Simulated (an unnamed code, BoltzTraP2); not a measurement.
# ZnCdS2: band edges, effective masses and transport

How do electrons and holes move in ZnCdS2? Find the band edges, their curvature and the transport coefficients against doping.

Main program and level: unnamed code; DFT LDA, scalar-relativistic, plane waves, PAW.

## 1. Set-up

It takes space group P3m1 (No. 156, trigonal). Conventional cell: a = 4.011 Å, b = 4.011 Å, c = 6.631 Å, α = 90.00°, β = 90.00°, γ = 120.00°. Nearest to Zn lie 4 S at 2.35 to 2.42 Å. Nearest to Cd lie 4 S at 2.52 to 2.56 Å. S has 3 Zn at 2.42 Å and 1 Cd at 2.56 Å nearest. Nearest to S lie 1 Zn at 2.35 Å and 3 Cd at 2.52 Å. Farther neighbours and most contacts between anions are not listed.

## 2. A first look on a coarse mesh

A coarse mesh with broad smearing shows cheaply whether there is a gap and how far the cell is from rest. The later settings follow from it.

File input.yaml:

```yaml
crystal:
  lattice:
    - [4.010802, 0.0, 0.0]
    - [-2.005401, 3.473456, 0.0]
    - [0.0, 0.0, 6.630601]
  atoms:
    - { symbol: Zn, position: [0.0, 0.0, 0.999764] }
    - { symbol: Cd, position: [0.333333, 0.666667, 0.505625] }
    - { symbol: S, position: [0.333333, 0.666667, 0.892013] }
    - { symbol: S, position: [0.0, 0.0, 0.354598] }
kpoints:
  mp_grid: { grid: [6, 6, 4] }
hamiltonian:
  xc: lda
scf:
  occupations: { method: gaussian, width: 0.1 }
output:
  forces: true
  stress: true
  eigenvalues: true
```

Command:

```console
$ dft run input.yaml --threads 2 --pin off --max-ram 5120MiB --backend cpu --events-out ev --progress --plain --runs-dir out
```

Numbers of over 12 decimals in the logs are rounded to 6 here.

The log of the run:

```text
Warning: the atoms were moved onto the symmetric positions of the space group found under crystal.symmetry.tolerance 1.0e-5 (fractional; no operation is sought that the atoms, as they stand in a round, miss by more than twice it, and no atom is moved by as much as it), and the run uses the moved positions. Before a round's move an operation carried an atom to 2.01e-6 Å from where it should land, the largest such dist [...]
Engine: dft, x86_64-unknown-linux-gnu
Pseudopotentials: kind: paw
Pseudopotential: Zn, paw, valence charge 12, recommended cutoff 420 eV (normal), Zn.paw
Pseudopotential: Cd, paw, valence charge 20, recommended cutoff 420 eV (normal), Cd.paw
Pseudopotential: S, paw, valence charge 6, recommended cutoff 420 eV (normal), S.paw
Functional definition: SPW92
  exchange = slater_x
  correlation = pw_c
Crystal: 4 atoms, lattice volume = 92.373 Å³
Basis set: ecut = 420 eV, 1799 PW (Γ)
Bands: 27, of which v1, the nominal top of the filled ones, is band 22 counted from 1 (21 counted from 0)
Symmetry: 6 space group operations
Space group: P3m1 (ITA 156), of the structure as read, at distance tolerance 4.5e-5 Å
k-points: 24 of 144 (time reversal used)
Non-local potential: Zn, projectors of the file, l = 0: 2, l = 1: 2, l = 2: 3, l = 3: 1
Non-local potential: Cd, projectors of the file, l = 0: 3, l = 1: 2, l = 2: 2, l = 3: 1
Non-local potential: S, projectors of the file, l = 0: 2, l = 1: 2, l = 2: 2
PAW form: soft (Blöchl's): semilocal exchange-correlation on the pseudo side does not see the compensation charge
PAW frozen core: Zn, regenerated for the run's functional, and the local potential with it (the file was generated under x = pbe(κ = 0.804, μ = 0.219515), c = pbe(β = 0.066725))
PAW frozen core: Cd, regenerated for the run's functional, and the local potential with it (the file was generated under x = pbe(κ = 0.804, μ = 0.219515), c = pbe(β = 0.066725))
PAW frozen core: S, regenerated for the run's functional, and the local potential with it (the file was generated under x = pbe(κ = 0.804, μ = 0.219515), c = pbe(β = 0.066725))
PAW one-centre angular grid: Zn, 590 points (default); XC on 64 Gauss nodes
PAW one-centre angular grid: Cd, 590 points (default); XC on 64 Gauss nodes
PAW one-centre angular grid: S, 110 points (default); XC on 64 Gauss nodes
Initial density: superposition of atomic densities (neutral atoms: chi_scale 0, normalization atom), corrected by the library's trained network
Initial wavefunctions: pseudopotential atomic-orbital guess
Functional: x = slater, c = lda
SCF iter   1: F=—  HF=-13105.821542 eV  |F-HF|=—  |Δ(HF+E_count)|=         —  Δρ=7.73e-3  dr2=5.69e-2  ethr=1.77e-3  ⟨swp⟩=5.3  Hψ=2621  notcnv=0
preconditioner: auto → Resta (q_TF=auto, 2.411 Å⁻¹)  ε∞=5.6  [insulator: Δε(μ)=0.938 eV  Ē_g=10.803 eV  σ=0.100 eV  W_gap=1.00  n_scr=22 (ndim 8)  ℏωp=23.2 eV  f_vac=0.087  D(μ)=0.00/eV (n_scr^D=0)  ε∞_Penn≈5.6]
SCF iter   2: F=—  HF=-13105.806981 eV  |F-HF|=—  |Δ(HF+E_count)|=   1.46e-2  Δρ=3.33e-3  dr2=1.17e-2  ethr=1.29e-4  ⟨swp⟩=2.0  Hψ=1292  notcnv=0
SCF iter   3: F=—  HF=-13105.803844 eV  |F-HF|=—  |Δ(HF+E_count)|=   3.14e-3  Δρ=1.34e-3  dr2=1.10e-3  ethr=2.66e-5  ⟨swp⟩=2.0  Hψ=853  notcnv=0
SCF iter   4: F=—  HF=-13105.803547 eV  |F-HF|=—  |Δ(HF+E_count)|=   2.97e-4  Δρ=5.58e-4  dr2=2.36e-4  ethr=2.49e-6  ⟨swp⟩=2.0  Hψ=875  notcnv=0  defer=2
SCF iter   5: F=—  HF=-13105.803477 eV  |F-HF|=—  |Δ(HF+E_count)|=   6.98e-5  Δρ=1.73e-4  dr2=3.96e-5  ethr=5.36e-7  ⟨swp⟩=2.3  Hψ=908  notcnv=0  defer=2
SCF iter   6: F=—  HF=-13105.803502 eV  |F-HF|=—  |Δ(HF+E_count)|=   2.44e-5  Δρ=6.47e-5  dr2=5.53e-6  ethr=9.00e-8  ⟨swp⟩=2.0  Hψ=1018  notcnv=0  defer=2
SCF iter   7: F=—  HF=-13105.803504 eV  |F-HF|=—  |Δ(HF+E_count)|=   2.06e-6  Δρ=1.14e-5  dr2=2.30e-7  ethr=1.26e-8  ⟨swp⟩=2.3  Hψ=814  notcnv=0  defer=2
SCF iter   8: F=-13105.803504 eV  HF=-13105.803504 eV  |F-HF|=1.14e-9  |Δ(HF+E_count)|=   7.68e-8  Δρ=3.13e-6  dr2=1.02e-8  ethr=2.27e-10  ⟨swp⟩=8.0  Hψ=2887  notcnv=0
SCF 1 converged in 8 iterations: F = -13105.803504 eV  dr2 = 1.02e-8
  greatest PAW one-centre occupation: 1.000 electrons in one spin orbital (limit 2), on the Cd atom at site 1 (counted from 0), in its partial waves of l = 0
SCF converged after 8 iterations
Free energy (F): -13105.803504 eV
Harris-Foulkes:  -13105.803504 eV  (|F-HF|=1.14e-9)
Internal energy: -13105.803504 eV  (E = F + TS)
E sigma→0 (E₀):  -13105.803504 eV
Fermi energy:    6.264669 eV
--- Per-component energies (eV) ---
  E_band       = -533.352589
  E_kinetic    = 848.283190
  E_local      = -6235.377148  (includes V_loc(G=0)·N_el)
  E_nonlocal   = 717.560048
  E_hartree    = 2768.484968
  E_xc         = -501.608273
  E_vxc        = -447.953982  (∫ρ·V_xc dr)
  E_paw        = -6842.663904  (= ΣΔE_a)
  E_vpaw       = -952.833824  (= ΣTr[D̂ρ^β])
  E_aug_tail   = -0.000344  (compensation charges beyond the density's cutoff)
  E_ewald      = -3863.112146
  E_core_change = 2.630105  (= ΣΔE_core)
  E_smearing   = -0.000000  (= −TS)
  E_closure    = 0.000000  (closes the sum)
  Σ components = -13105.803504   (vs F -13105.803504, Δ=0.00e0)
--- Forces (eV/Å), atoms counted from 1 ---
  atom   1  Zn    -0.00000000    -0.00000000     0.06141098
  atom   2  Cd     0.00000000     0.00000000    -0.06737571
  atom   3  S      0.00000000     0.00000000    -0.06415815
  atom   4  S      0.00000000    -0.00000000     0.07012425
  max |Σ_I F_I| component: 1.37e-6 eV/Å
--- Stress (GPa, compression-positive) ---
       -5.416406       0.000000       0.000000
       -0.000000      -5.416406       0.000000
        0.000000       0.000000      -5.694311
  P = ⅓ Tr σ = -5.5090 GPa (-55.090 kbar)
--- Band table (eV; the first three rows and the last of 24) ---
  k-point 0: bands = [... 18 lower, 4.8010, 5.5035, 5.7380, 5.7380, 6.7848, 8.4131, 11.8128, 11.8128, ... 1 higher]
  k-point 1: bands = [... 18 lower, 4.8864, 4.8864, 5.6354, 5.6354, 7.6818, 8.5386, 11.4398, 11.8788, ... 1 higher]
  k-point 2: bands = [... 18 lower, 5.0041, 5.0041, 5.5005, 5.5005, 8.1839, 8.8298, 11.0057, 11.9886, ... 1 higher]
  k-point 23: bands = [... 18 lower, 2.8265, 3.3313, 4.3800, 4.5382, 9.6348, 9.9022, 11.2632, 11.8036, ... 1 higher]
```

Wall time 2.5 s (2 threads of Intel Xeon 6975P-C (Granite Rapids), shared host); peak memory 0.38 GiB.

The column dr2 measures how far the density is from self-consistency, as an energy; F and HF (Harris–Foulkes) agree once it is small.

Numbers from this step:

| Quantity | Value |
| --- | --- |
| free energy | -13105.8035 eV |
| pressure | -5.509 GPa |
| energy per atom | -3276.4509 eV |
| volume per atom | 23.09 Å³ |
| VBM k | 0, 0, 0 |
| CBM k | 0, 0, 0 |
| gap on the ground-state mesh | 1.047 eV |
| direct gap on the ground-state mesh | 1.047 eV |

Force by atom:

```
atom  x (eV/Å)  y (eV/Å)  z (eV/Å)    size
 Zn1    0.0000    0.0000    0.0614  0.0614
 Cd2    0.0000    0.0000   -0.0674  0.0674
  S3    0.0000    0.0000   -0.0642  0.0642
  S4    0.0000    0.0000    0.0701  0.0701
```

The cell starts stretched (-5.5 GPa), and the mesh shows a gap of 1.05 eV.

## 3. Relaxing the structure

Band edges move by tens of meV for each per cent of volume, so cell and ions are relaxed before anything is read from the bands.

input.yaml, the sections that differ from step 2:

```yaml
kpoints:
  mp_grid: { grid: [9, 9, 4] }
scf:
  occupations: { method: gaussian, width: 0.02 }
output:
  forces: true
  stress: true
  eigenvalues: true
  write_density: true
  write_potential: true
  elf: true
  volumetric_format: npy
relax:
  adjacent_minimum: "off"
  f_tol: 0.005
  max_steps: 80
  cell: { stress_tol: 0.05 }
# crystal, hamiltonian: as in step 2
```

The log of the run:

```text
[...]
Crystal: 4 atoms, lattice volume = 92.373 Å³
Basis set: ecut = 420 eV, 1799 PW (Γ)
Bands: 27, of which v1, the nominal top of the filled ones, is band 22 counted from 1 (21 counted from 0)
Symmetry: 6 space group operations
[...]
k-points: 43 of 324 (time reversal used)
[...]
SCF iter   1: F=—  HF=-13105.824993 eV  |F-HF|=—  |Δ(HF+E_count)|=         —  Δρ=7.78e-3  dr2=5.80e-2  ethr=1.77e-3  ⟨swp⟩=6.1  Hψ=5136  notcnv=0
[...]
SCF iter   8: F=-13105.806613 eV  HF=-13105.806613 eV  |F-HF|=1.14e-9  |Δ(HF+E_count)|=   7.99e-8  Δρ=3.37e-6  dr2=1.10e-8  ethr=2.27e-10  ⟨swp⟩=12.0  Hψ=7843  notcnv=0
SCF 1 converged in 8 iterations: F = -13105.806613 eV  dr2 = 1.10e-8
[...]
relax step   1: F+E_penalty+E_count = -13105.80661256 eV  Δ(F+E_penalty+E_count) = +0.000e0 eV  max|allowed force component| = 7.117e-2 eV/Å  Δτ_max = 0.0000 Å  P = -5.513 GPa  Ω = 92.373 Å³  (8 SCF iters, dr2 threshold 1.00e-7 eV, accepted)
Crystal: 4 atoms, lattice volume = 85.633 Å³
Basis set: ecut = 420 eV, 1689 PW (Γ)
[...]
iter 1 solved again at ethr=1.99e-5 eV; its pass at ethr=3.10e-3 eV (dr2=8.75e-3 eV) is discarded
[...]
SCF iter   7: F=-13105.944395 eV  HF=-13105.944395 eV  |F-HF|=1.56e-8  |Δ(HF+E_count)|=   2.24e-7  Δρ=9.36e-6  dr2=7.26e-8  ethr=9.09e-10  ⟨swp⟩=9.0  Hψ=8205  notcnv=0
SCF 2 converged in 7 iterations: F = -13105.944395 eV  dr2 = 7.26e-8
relax step   2: F+E_penalty+E_count = -13105.94439513 eV  Δ(F+E_penalty+E_count) = -1.378e-1 eV  max|allowed force component| = 2.796e-1 eV/Å  Δτ_max = 0.0233 Å  P = -0.843 GPa  Ω = 85.633 Å³  energy of the carried Pulay correction = +1.097e-3 eV  (7 SCF iters, dr2 threshold 4.00e-7 eV, accepted)
Crystal: 4 atoms, lattice volume = 84.221 Å³
Basis set: ecut = 420 eV, 1677 PW (Γ)
[...]
SCF iter   6: F=-13105.954544 eV  HF=-13105.954544 eV  |F-HF|=3.38e-8  |Δ(HF+E_count)|=   1.12e-7  Δρ=1.33e-5  dr2=1.26e-7  ethr=9.09e-10  ⟨swp⟩=9.0  Hψ=8414  notcnv=0
SCF 3 converged in 6 iterations: F = -13105.954544 eV  dr2 = 1.26e-7
relax step   3: F+E_penalty+E_count = -13105.95454358 eV  Δ(F+E_penalty+E_count) = -1.015e-2 eV  max|allowed force component| = 7.711e-2 eV/Å  Δτ_max = 0.0328 Å  P = +0.208 GPa  Ω = 84.221 Å³  energy of the carried Pulay correction = +1.338e-3 eV  (6 SCF iters, dr2 threshold 4.00e-7 eV, accepted)
[...]
relax step   4: F+E_penalty+E_count = -13105.95519220 eV  Δ(F+E_penalty+E_count) = -6.486e-4 eV  max|allowed force component| = 1.041e-2 eV/Å  Δτ_max = 0.0067 Å  P = -0.003 GPa  Ω = 84.442 Å³  energy of the carried Pulay correction = +1.300e-3 eV  (5 SCF iters, dr2 threshold 3.72e-7 eV, accepted)
[...]
relax step   5: F+E_penalty+E_count = -13105.95520875 eV  Δ(F+E_penalty+E_count) = -1.655e-5 eV  max|allowed force component| = 4.008e-3 eV/Å  Δτ_max = 0.0018 Å  P = -0.023 GPa  Ω = 84.453 Å³  energy of the carried Pulay correction = +1.298e-3 eV  (6 SCF iters, dr2 threshold 6.77e-9 eV, accepted)
[...]
SCF iter   7: F=-13105.953896 eV  HF=-13105.953896 eV  |F-HF|=1.82e-12  |Δ(HF+E_count)|=  3.64e-12  Δρ=6.27e-8  dr2=4.55e-12  ethr=1.00e-12  ⟨swp⟩=5.2  Hψ=4945  notcnv=0
SCF 6 converged in 7 iterations: F = -13105.953896 eV  dr2 = 4.55e-12
relax step   6: F+E_penalty+E_count = -13105.95389605 eV  Δ(F+E_penalty+E_count) = +1.313e-3 eV  max|allowed force component| = 4.490e-3 eV/Å  Δτ_max = 0.0000 Å  P = -0.024 GPa  Ω = 84.453 Å³  stress off target by 3.63e-2 GPa  SCF on the basis re-selected at this cell (its energy is not comparable with the rows above)  (7 SCF iters)
basis re-selected at this cell: Δ(F+E_penalty+E_count) = +1.313e-3 eV, ΔP = -0.000 GPa vs the last step (what re-selecting the basis moved, of the pressure what is left beyond the Pulay correction that the steps carried, after the strain that the cell walked since its last selection, with what the two solves' SCF thresholds leave and, on support functions, any second-order correction that the steps lacked; it is no m [...]
SCF converged after 7 iterations
Free energy (F): -13105.953896 eV
[...]
Internal energy: -13105.953896 eV  (E = F + TS)
E sigma→0 (E₀):  -13105.953896 eV
Fermi energy:    7.640803 eV
[...]
--- Forces (eV/Å), atoms counted from 1 ---
  atom   1  Zn     0.00000000     0.00000000    -0.00267726
  atom   2  Cd     0.00000000    -0.00000000     0.00085758
  atom   3  S      0.00000000    -0.00000000    -0.00267322
  atom   4  S     -0.00000000     0.00000000     0.00448912
  max |Σ_I F_I| component: 3.78e-6 eV/Å
--- Stress (GPa, compression-positive) ---
       -0.017161       0.000000       0.000000
        0.000000      -0.017161       0.000000
       -0.000000      -0.000000      -0.036281
  P = ⅓ Tr σ = -0.0235 GPa (-0.235 kbar)
--- Band table (eV; the first three rows and the last of 43) ---
  k-point 0: bands = [... 18 lower, 5.8948, 6.7010, 6.9925, 6.9925, 8.2889, 9.8309, 13.0074, 13.0074, ... 1 higher]
  k-point 1: bands = [... 18 lower, 5.9921, 5.9921, 6.8724, 6.8724, 9.1806, 9.9706, 12.6626, 13.0761, ... 1 higher]
  k-point 2: bands = [... 18 lower, 6.1254, 6.1254, 6.7165, 6.7165, 9.6343, 10.3428, 12.2807, 13.1879, ... 1 higher]
  k-point 42: bands = [... 18 lower, 3.6046, 4.2274, 5.4125, 5.5448, 11.0322, 11.2075, 12.4361, 13.1324, ... 1 higher]
--- Relaxed structure (5 steps of the walk, 5 accepted, 1 SCFs on fresh bases) ---
  F+E_penalty+E_count = -13105.95389605 eV   max|allowed force component| = 4.490e-3 eV/Å   (the final SCF, on the basis selected at the relaxed cell)
  cell:  # Å, volume = 84.4528 Å³
    - [3.885670, 0.0, -1.6953300034450934e-17]
    - [-1.942835, 3.365089, 8.476650017225467e-18]
    - [-2.8026956948505075e-17, 0, 6.458801]
  atoms:
    - { symbol: Zn, position: [1.8429517989520503e-17, -2.7755575615628914e-17, 0.999158] }
    - { symbol: Cd, position: [0.333333, 0.666667, 0.507709] }
    - { symbol: S, position: [0.333333, 0.666667, 0.891734] }
    - { symbol: S, position: [1.8357089654293647e-17, -2.7755575615628914e-17, 0.353400] }
```

The job ended after 22 s (2 threads; peak memory 0.46 GiB).

Step by step:

```
step  energy less that of the first step (eV)  largest force component (eV/Å)  pressure (GPa)  volume (Å³)
   1                                   0.0000                          0.0712           -5.51        92.37
   2                                  -0.1378                          0.2796           -0.84        85.63
   3                                  -0.1479                          0.0771            0.21        84.22
   4                                  -0.1486                          0.0104            0.00        84.44
   5                                  -0.1486                          0.0040           -0.02        84.45
  6*                                  -0.1473                          0.0045           -0.02        84.45
```

Relaxation steps marked * repeat the geometry before them on a plane-wave basis chosen anew for their cell, so energy and pressure can jump there.

Forces are held to the 6 operations that the run works with; a distortion that breaks them can't arise in this run.

```
conventional cell, symmetrised  before  after  change
                         a (Å)   4.011  3.886  -3.1 %
                         b (Å)   4.011  3.886  -3.1 %
                         c (Å)   6.631  6.459  -2.6 %
              volume (Å³/atom)   23.09  21.11  -8.6 %
```

The atoms that moved most (Å, as changes of fractional coordinates times the final cell):

```
atom     dx     dy      dz  length
 Cd2  0.000  0.000   0.013   0.013
  S4  0.000  0.000  -0.008   0.008
```

Final coordinates:

```cif
data_structure
_symmetry_space_group_name_H-M 'P 1'
_symmetry_Int_Tables_number 1
_cell_length_a 3.8857
_cell_length_b 3.8857
_cell_length_c 6.4588
_cell_angle_alpha 90.000
_cell_angle_beta 90.000
_cell_angle_gamma 120.000
_cell_volume 84.45
loop_
_atom_site_label
_atom_site_type_symbol
_atom_site_fract_x
_atom_site_fract_y
_atom_site_fract_z
_atom_site_occupancy
Zn1 Zn 0.00000 0.00000 0.99916 1
Cd2 Cd 0.33333 0.66667 0.50771 1
S3 S 0.33333 0.66667 0.89173 1
S4 S 0.00000 0.00000 0.35340 1
```

This step gave:

```
free energy                         : -13105.9539 eV
pressure                            : -0.02353 GPa
energy per atom                     : -3276.4885 eV
volume per atom                     : 21.11 Å³
gap on the ground-state mesh        : 1.296 eV
direct gap on the ground-state mesh : 1.296 eV
```

ELF in the ac plane at fractional y = 0.667, with atoms of Cd and S within 0.2 Å of it. It is the smooth field of the valence electrons, not physical close to the nuclei.

Values, 23 rows by 14 columns, each cell a mean:
```
0.49 0.75 0.85 0.77 0.57 0.56 0.76 0.86 0.78 0.49 0.23 0.16 0.17 0.22
0.58 0.80 0.83 0.58 0.18 0.17 0.54 0.84 0.82 0.58 0.28 0.16 0.17 0.26
0.61 0.80 0.80 0.50 0.11 0.10 0.46 0.81 0.81 0.60 0.30 0.16 0.16 0.28
0.57 0.75 0.81 0.70 0.49 0.48 0.68 0.81 0.77 0.56 0.27 0.13 0.12 0.25
0.46 0.67 0.80 0.84 0.83 0.83 0.84 0.80 0.69 0.45 0.20 0.08 0.08 0.18
0.30 0.49 0.66 0.76 0.80 0.80 0.76 0.66 0.51 0.29 0.12 0.04 0.04 0.10
0.16 0.27 0.36 0.40 0.41 0.41 0.40 0.35 0.28 0.16 0.07 0.03 0.03 0.06
0.12 0.16 0.18 0.19 0.21 0.21 0.19 0.18 0.16 0.12 0.06 0.03 0.03 0.06
0.14 0.18 0.25 0.34 0.39 0.40 0.34 0.25 0.19 0.14 0.09 0.06 0.06 0.08
0.17 0.23 0.37 0.51 0.63 0.64 0.53 0.37 0.24 0.16 0.14 0.13 0.14 0.14
0.18 0.25 0.43 0.62 0.81 0.82 0.64 0.42 0.26 0.17 0.20 0.26 0.26 0.21
0.20 0.23 0.42 0.62 0.81 0.81 0.64 0.41 0.24 0.19 0.32 0.45 0.45 0.34
0.27 0.20 0.33 0.50 0.61 0.61 0.51 0.33 0.19 0.26 0.48 0.62 0.62 0.50
0.38 0.21 0.23 0.35 0.43 0.43 0.36 0.22 0.19 0.37 0.61 0.70 0.70 0.62
0.47 0.27 0.18 0.21 0.26 0.26 0.22 0.17 0.24 0.48 0.67 0.72 0.72 0.67
0.48 0.30 0.17 0.16 0.17 0.18 0.16 0.17 0.27 0.49 0.64 0.69 0.69 0.65
0.39 0.24 0.13 0.09 0.09 0.09 0.09 0.12 0.21 0.40 0.54 0.61 0.61 0.55
0.26 0.14 0.07 0.04 0.04 0.04 0.04 0.06 0.12 0.26 0.39 0.46 0.46 0.40
0.13 0.07 0.04 0.04 0.04 0.04 0.04 0.04 0.06 0.13 0.21 0.26 0.26 0.22
0.10 0.08 0.10 0.14 0.17 0.17 0.14 0.09 0.08 0.10 0.13 0.16 0.16 0.14
0.14 0.20 0.32 0.43 0.50 0.50 0.44 0.31 0.20 0.14 0.14 0.15 0.15 0.14
0.24 0.42 0.63 0.73 0.75 0.75 0.73 0.63 0.44 0.24 0.16 0.16 0.16 0.17
0.35 0.61 0.79 0.83 0.81 0.81 0.83 0.79 0.64 0.34 0.19 0.17 0.17 0.19
```
Columns run along a (3.9 Å), rows up along c (6.5 Å). Atoms in or near the plane, at fractional coordinates: Cd at (0.33, 0.51), S at (0.33, 0.89).

Electrostatic potential energy in the ac plane at fractional y = 0.667, with atoms of Cd and S within 0.2 Å of it. With pseudopotentials it is smooth inside the atoms' cores, unlike the true potential.

Ten even steps from '0' (-29 eV) to '9' (12 eV), each cell a mean:
```
88500005898888
87201103789999
97201102799999
98400004799999
99742237899999
99877778999999
99988889999999
99876668999999
98643346899999
87422224689999
86320013689999
86320023689999
87422224789999
98643346899999
99876678999889
99998899999999
99999999999999
99999999999999
99999999999999
99999999999999
99999999999999
99988889999889
99753358898888
```
Columns run along a (3.9 Å; values clipped at the 3rd and 97th percentile), rows up along c (6.5 Å). Atoms in or near the plane, at fractional coordinates: Cd at (0.33, 0.51), S at (0.33, 0.89).

Valence density in the ac plane at fractional y = 0.667, with atoms of Cd and S within 0.2 Å of it. It is the smooth field of the valence electrons, not physical close to the nuclei.

Values in e/Å³, 23 rows by 14 columns, each cell a mean:
```
 0  0  1  1  1  1  1  1  1  0  0  0  0  0
 0  1  1  1  1  1  1  1  1  0  0  0  0  0
 0  1  1  1  0  0  1  1  1  0  0  0  0  0
 0  0  1  1  1  1  1  1  0  0  0  0  0  0
 0  0  1  1  1  1  1  1  0  0  0  0  0  0
 0  0  0  1  1  1  1  0  0  0  0  0  0  0
 0  0  0  0  0  0  0  0  0  0  0  0  0  0
 0  0  0  1  1  1  1  0  0  0  0  0  0  0
 0  0  1  2  3  3  2  1  0  0  0  0  0  0
 0  0  2  6 12 12  7  2  1  0  0  0  0  0
 0  1  4 11 20 20 12  3  1  0  0  0  0  0
 0  1  4 11 20 20 12  3  1  0  0  0  0  0
 0  1  2  6 11 11  6  2  1  0  0  0  0  0
 0  0  1  2  3  3  2  1  0  0  0  0  0  0
 0  0  0  0  1  1  0  0  0  0  0  0  0  0
 0  0  0  0  0  0  0  0  0  0  0  0  0  0
 0  0  0  0  0  0  0  0  0  0  0  0  0  0
 0  0  0  0  0  0  0  0  0  0  0  0  0  0
 0  0  0  0  0  0  0  0  0  0  0  0  0  0
 0  0  0  0  0  0  0  0  0  0  0  0  0  0
 0  0  0  0  0  0  0  0  0  0  0  0  0  0
 0  0  0  0  0  0  0  0  0  0  0  0  0  0
 0  0  0  1  1  1  1  0  0  0  0  0  0  0
```
Columns run along a (3.9 Å), rows up along c (6.5 Å). Atoms in or near the plane, at fractional coordinates: Cd at (0.33, 0.51), S at (0.33, 0.89).

[end of part 1 of 4]

[Launcher and loader lines and one remark on files are left out of these logs.]

[Logs are printed without paths, hosts, clocks, repeated set-up lines and the standing remarks that a program may print on its own settings, such as how far it seeks lower states.]

[Hosts, paths, dates, database ids (printed as entryN), source tags and the programs' standing remarks are cut or masked in the printed files.]
